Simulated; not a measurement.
# Collinear magnetic orders of KFeSe2, part 3 of 3

Does KFeSe2 prefer parallel or opposed moments?

Plane-wave spin-polarised DFT; first run at PBEsol with U = 4.5 eV on Fe d; each input names its own settings.

So far. Step 2 (Order 1, typed as ferro ++): The run ends ferromagnetic, with moments up to 2.98 μB. Step 3 (Start 2: antiferro +−): The run ends antiferromagnetic, with moments up to 3.33 μB, 70.0 meV an atom below the first run in free energy.

## (4) Run 3 (antiferro q=(0,0,1/2) +−+−)

Level of this step: PBEsol with U = 4.5 eV on Fe d; plane-wave spin-polarised DFT, collinear, default PAW files, self-consistent single point.

Wavevectors q are in fractions of the reciprocal vectors of the first cell as typed.

To compare like with like, the orbital state of the lowest run so far is carried over.

This order needs a doubled cell of 16 atoms.

File input.yaml:

```yaml
crystal:
  lattice:
    - [3.6671331663, -5.7406638572, 0.0]
    - [3.6671331663, 5.7406638572, 0.0]
    - [-4.2279990094, 0.0, 10.262748749]
  atoms:
    - { symbol: K, position: [0.36309222, 0.63690778, 0.375] }
    - { symbol: K, position: [0.36309222, 0.63690778, 0.875] }
    - { symbol: K, position: [0.63690778, 0.36309222, 0.125] }
    - { symbol: K, position: [0.63690778, 0.36309222, 0.625] }
    - { symbol: Fe, position: [0.99613076, 0.00386924, 0.375], spin: 4.0 }
    - { symbol: Fe, position: [0.99613076, 0.00386924, 0.875], spin: -4.0 }
    - { symbol: Fe, position: [0.00386924, 0.99613076, 0.125], spin: 4.0 }
    - { symbol: Fe, position: [0.00386924, 0.99613076, 0.625], spin: -4.0 }
    - { symbol: Se, position: [0.0851529, 0.31419707, 0.052652625] }
    - { symbol: Se, position: [0.0851529, 0.31419707, 0.552652625] }
    - { symbol: Se, position: [0.68580293, 0.9148471, 0.197347375] }
    - { symbol: Se, position: [0.68580293, 0.9148471, 0.697347375] }
    - { symbol: Se, position: [0.9148471, 0.68580293, 0.447347375] }
    - { symbol: Se, position: [0.9148471, 0.68580293, 0.947347375] }
    - { symbol: Se, position: [0.31419707, 0.0851529, 0.302652625] }
    - { symbol: Se, position: [0.31419707, 0.0851529, 0.802652625] }
magnetization:
  spin_polarized: true
kpoints:
  mp_grid: { grid: [6, 6, 3] }
hamiltonian:
  xc: pbesol
  hubbard:
    occupation_matrices:
      a2_more:
        matrix:
          - [0.9832, -0.0011, 0.0, 0.0016, 0.0]
          - [-0.0011, 0.9883, 0.0, -0.0029, 0.0]
          - [0.0, 0.0, 0.9882, 0.0, 0.0031]
          - [0.0016, -0.0029, 0.0, 0.996, 0.0]
          - [0.0, 0.0, 0.0031, 0.0, 0.9793]
      a2_less:
        matrix:
          - [0.3099, -0.1357, 0.0, -0.0762, 0.0]
          - [-0.1357, 0.267, 0.0, 0.0738, 0.0]
          - [0.0, 0.0, 0.3584, 0.0, -0.0002]
          - [-0.0762, 0.0738, 0.0, 0.1557, 0.0]
          - [0.0, 0.0, -0.0002, 0.0, 0.4671]
      a3_more:
        matrix:
          - [0.9832, -0.0011, 0.0, 0.0016, 0.0]
          - [-0.0011, 0.9883, 0.0, -0.0029, 0.0]
          - [0.0, 0.0, 0.9882, 0.0, 0.0031]
          - [0.0016, -0.0029, 0.0, 0.996, 0.0]
          - [0.0, 0.0, 0.0031, 0.0, 0.9793]
      a3_less:
        matrix:
          - [0.3099, -0.1357, 0.0, -0.0762, 0.0]
          - [-0.1357, 0.267, 0.0, 0.0738, 0.0]
          - [0.0, 0.0, 0.3584, 0.0, -0.0002]
          - [-0.0762, 0.0738, 0.0, 0.1557, 0.0]
          - [0.0, 0.0, -0.0002, 0.0, 0.4671]
    sites:
      - { site: 4, l: d, u_eff: 4.5, starting_ns: [{ spin: up, occupation_matrix: a2_more }, { spin: down, occupation_matrix: a2_less }] }
      - { site: 5, l: d, u_eff: 4.5, starting_ns: [{ spin: up, occupation_matrix: a2_less }, { spin: down, occupation_matrix: a2_more }] }
      - { site: 6, l: d, u_eff: 4.5, starting_ns: [{ spin: up, occupation_matrix: a3_more }, { spin: down, occupation_matrix: a3_less }] }
      - { site: 7, l: d, u_eff: 4.5, starting_ns: [{ spin: up, occupation_matrix: a3_less }, { spin: down, occupation_matrix: a3_more }] }
    projectors: ortho-atomic
scf:
  occupations: { method: fermi_dirac, width: 0.1 }
  lower_state_search: "off"
checkpoint:
  write: ground.run
  compress: false
  write_wavefunctions: false
  write_every: 100000
```

Started as:

```
$ dft run input.yaml --threads 4 --pin off --max-ram 8192MiB --backend cpu --events-out ev --progress --plain --runs-dir out
```

Numbers of over 12 decimals in the logs are rounded to 6 here.

The program printed:

```text
Engine: dft, x86_64-unknown-linux-gnu
Pseudopotentials: kind: paw
Pseudopotential: K, paw, valence charge 9, recommended cutoff 420 eV (normal), K.paw
Pseudopotential: Fe, paw, valence charge 16, recommended cutoff 420 eV (normal), Fe.paw
Pseudopotential: Se, paw, valence charge 16, recommended cutoff 420 eV (normal), Se.paw
Functional definition: PBEsol
  exchange = pbesol_x
  correlation = pbesol_c
Crystal: 16 atoms, lattice volume = 432.098 Å³
Basis set: ecut = 420 eV, 8463 PW (Γ)
[...]
SCF iter  51: F=—  HF=-67252.570562 eV  |F-HF|=—  |Δ(HF+E_count)|=   5.23e-4  Δρ=7.50e-4 (↑7.50e-4 ↓2.00e-4)  dr2=3.05e-3  dr2_m=6.74e-4  M=-0.173 μB ∫|m|=16.157 μB  β_m=0.99  ethr=6.65e-8  ⟨swp⟩=3.0  Hψ=31618  notcnv=0  defer=1889  recentre
SCF iter  52: F=—  HF=-67252.570467 eV  |F-HF|=—  |Δ(HF+E_count)|=   9.50e-5  Δρ=8.45e-4 (↑8.45e-4 ↓2.27e-4)  dr2=3.77e-3  dr2_m=8.63e-4  M=-0.161 μB ∫|m|=16.151 μB  β_m=1.00  ethr=6.65e-8  ⟨swp⟩=2.0  Hψ=27071  notcnv=0  defer=1889
Error: SIGTERM received: cancelled by the caller after 52 completed SCF iterations
```

It took 4.9 min on 4 threads of Intel Xeon 6975P-C (Granite Rapids), shared host; peak memory 5.6 GiB.

Residual by cycle:

cycle, log10 residual and a bar from the least value:
```
        1        1.9 ##############################
        6       -0.1 ##################
       10       -1.9 #######
       15       -0.9 #############
       20       -1.4 ###########
       24       -1.1 ############
       29       -1.6 #########
       33       -2.1 ######
       38       -1.9 #######
       43       -2.0 #######
       47       -3.2 
       52       -2.4 #####
```

The run was cut off at its time limit.

After 52 cycles the residual stands at 0.0038.

The program's message: “Error: SIGTERM received: cancelled by the caller after 52 completed SCF iterations”

## (5) Run 4 (ferro ++)

An open shell under U can end in several orbital states, so this order is run again from the occupation matrices of the lowest run so far.

File input.yaml:

```yaml
crystal:
  lattice:
    - [3.6671331663, -5.7406638572, 0.0]
    - [3.6671331663, 5.7406638572, 0.0]
    - [-2.1139995047, 0.0, 5.1313743745]
  atoms:
    - { symbol: K, position: [0.36309222, 0.63690778, 0.75] }
    - { symbol: K, position: [0.63690778, 0.36309222, 0.25] }
    - { symbol: Fe, position: [0.99613076, 0.00386924, 0.75], spin: 4.0 }
    - { symbol: Fe, position: [0.00386924, 0.99613076, 0.25], spin: 4.0 }
    - { symbol: Se, position: [0.0851529, 0.31419707, 0.10530525] }
    - { symbol: Se, position: [0.68580293, 0.9148471, 0.39469475] }
    - { symbol: Se, position: [0.9148471, 0.68580293, 0.89469475] }
    - { symbol: Se, position: [0.31419707, 0.0851529, 0.60530525] }
magnetization:
  spin_polarized: true
kpoints:
  mp_grid: { grid: [6, 6, 6] }
hamiltonian:
  xc: pbesol
  hubbard:
    occupation_matrices:
      a2_more:
        matrix:
          - [0.9832, -0.0011, 0.0, 0.0016, 0.0]
          - [-0.0011, 0.9883, 0.0, -0.0029, 0.0]
          - [0.0, 0.0, 0.9882, 0.0, 0.0031]
          - [0.0016, -0.0029, 0.0, 0.996, 0.0]
          - [0.0, 0.0, 0.0031, 0.0, 0.9793]
      a2_less:
        matrix:
          - [0.3099, -0.1357, 0.0, -0.0762, 0.0]
          - [-0.1357, 0.267, 0.0, 0.0738, 0.0]
          - [0.0, 0.0, 0.3584, 0.0, -0.0002]
          - [-0.0762, 0.0738, 0.0, 0.1557, 0.0]
          - [0.0, 0.0, -0.0002, 0.0, 0.4671]
      a3_more:
        matrix:
          - [0.9832, -0.0011, 0.0, 0.0016, 0.0]
          - [-0.0011, 0.9883, 0.0, -0.0029, 0.0]
          - [0.0, 0.0, 0.9882, 0.0, 0.0031]
          - [0.0016, -0.0029, 0.0, 0.996, 0.0]
          - [0.0, 0.0, 0.0031, 0.0, 0.9793]
      a3_less:
        matrix:
          - [0.3099, -0.1357, 0.0, -0.0762, 0.0]
          - [-0.1357, 0.267, 0.0, 0.0738, 0.0]
          - [0.0, 0.0, 0.3584, 0.0, -0.0002]
          - [-0.0762, 0.0738, 0.0, 0.1557, 0.0]
          - [0.0, 0.0, -0.0002, 0.0, 0.4671]
    sites:
      - { site: 2, l: d, u_eff: 4.5, starting_ns: [{ spin: up, occupation_matrix: a2_more }, { spin: down, occupation_matrix: a2_less }] }
      - { site: 3, l: d, u_eff: 4.5, starting_ns: [{ spin: up, occupation_matrix: a3_more }, { spin: down, occupation_matrix: a3_less }] }
    projectors: ortho-atomic
scf:
  occupations: { method: fermi_dirac, width: 0.1 }
  lower_state_search: "off"
checkpoint:
  write: ground.run
  compress: false
  write_wavefunctions: false
  write_every: 100000
```

The program printed:

```text
Engine: dft, x86_64-unknown-linux-gnu
Pseudopotentials: kind: paw
Pseudopotential: K, paw, valence charge 9, recommended cutoff 420 eV (normal), K.paw
Pseudopotential: Fe, paw, valence charge 16, recommended cutoff 420 eV (normal), Fe.paw
Pseudopotential: Se, paw, valence charge 16, recommended cutoff 420 eV (normal), Se.paw
Functional definition: PBEsol
  exchange = pbesol_x
  correlation = pbesol_c
Crystal: 8 atoms, lattice volume = 216.049 Å³
Basis set: ecut = 420 eV, 4221 PW (Γ)
[...]
SCF iter  53: F=—  HF=-33626.264675 eV  |F-HF|=—  |Δ(HF+E_count)|=   1.59e-4  Δρ=1.76e-4 (↑1.76e-4 ↓1.17e-4)  dr2=1.08e-4  dr2_m=1.72e-5  M=6.003 μB ∫|m|=6.842 μB  ethr=5.83e-7  ⟨swp⟩=5.2  Hψ=41546  notcnv=0
SCF iter  54: F=—  HF=-33626.264926 eV  |F-HF|=—  |Δ(HF+E_count)|=   2.50e-4  Δρ=2.65e-5 (↑2.65e-5 ↓2.26e-5)  dr2=1.85e-6  dr2_m=6.82e-7  M=6.003 μB ∫|m|=6.842 μB  ethr=9.44e-8  ⟨swp⟩=4.0  Hψ=37598  notcnv=0
SCF iter  55: F=—  HF=-33626.264927 eV  |F-HF|=—  |Δ(HF+E_count)|=   1.25e-6  Δρ=5.32e-6 (↑3.44e-6 ↓5.32e-6)  dr2=9.75e-8  dr2_m=9.26e-9  M=6.003 μB ∫|m|=6.842 μB  ethr=8.77e-11  ⟨swp⟩=2.2  Hψ=32259  notcnv=0
```

It took 4.2 min on 4 threads; peak memory 5.1 GiB.

Residual by cycle:

cycle, log10 residual and a bar from the least value:
```
        1        1.7 ##############################
        6       -0.9 #####################
       11       -2.0 #################
       16       -1.8 ##################
       21       -2.4 ################
       26       -2.4 ################
       30       -2.2 ################
       35       -2.4 ################
       40       -1.8 ##################
       45       -1.9 #################
       50       -2.4 ################
       55       -7.0
```

The run was cut off at its time limit.

After 55 cycles the residual stands at 9.8e-8.

## (6) The states side by side

Lowest of the starts tried; no proof of the ground state. Ranking, by row:

```
 typed order        final state  order kept  energy over the lowest (meV an atom)  energy (meV a magnetic atom)  largest moment (μB)  net moment (μB a cell)  atoms
antiferro +-  antiferromagnetic         yes                                     0                             0                3.328                       0      8
    ferro ++      ferromagnetic         yes                                 69.97                         279.9                2.982                   6.004      8
```

## (7) Outcome

| Quantity | Value |
| --- | --- |
| lowest state found | antiferromagnetic (typed antiferro +−) |
| largest site moment in that state | 3.33 μB |
| net moment a cell in that state | 0 μB |
| next state | ferromagnetic, 280 meV a magnetic atom higher |

**Reading.** Of the runs that finished, the antiferromagnetic state from the start «antiferro +−» lies lowest, with moments up to 3.33 μB, 280 meV a magnetic atom below the next, a ferromagnetic state. Some runs did not keep the orbital occupations they were started from; how far that moves their energies was not tested. Not in the ranking, since the run did not finish: «antiferro q=(0,0,1/2) +−+−».

Caveats: Only free energies at a smearing of 0.1 eV are compared; with states at the Fermi level the differences shift at zero width. Only 2 distinct end states were reached, which is no proof of the ground state: further patterns and wavevectors are not in the ranking. The cell is a computed entry of a database, at its computed volume; whether it is the phase that this substance takes at low temperature was not checked, so the results belong to this structure alone. The program's own search for lower states was off in the run that this rests on.

[Logs and program files are shortened in this print: banners, set-up blocks, solver, clock and traceback lines can be left out without a mark of their own.]

[Logs are printed without paths, hosts, clocks, repeated set-up lines and the standing remarks that a program may print on its own settings, such as how far it seeks lower states.]

[Hosts, paths, dates, database ids (printed as entryN), source tags and the programs' standing remarks are cut or masked in the printed files.]

[Where a cell is said to come from a database of computed structures, the database is the Materials Project.]
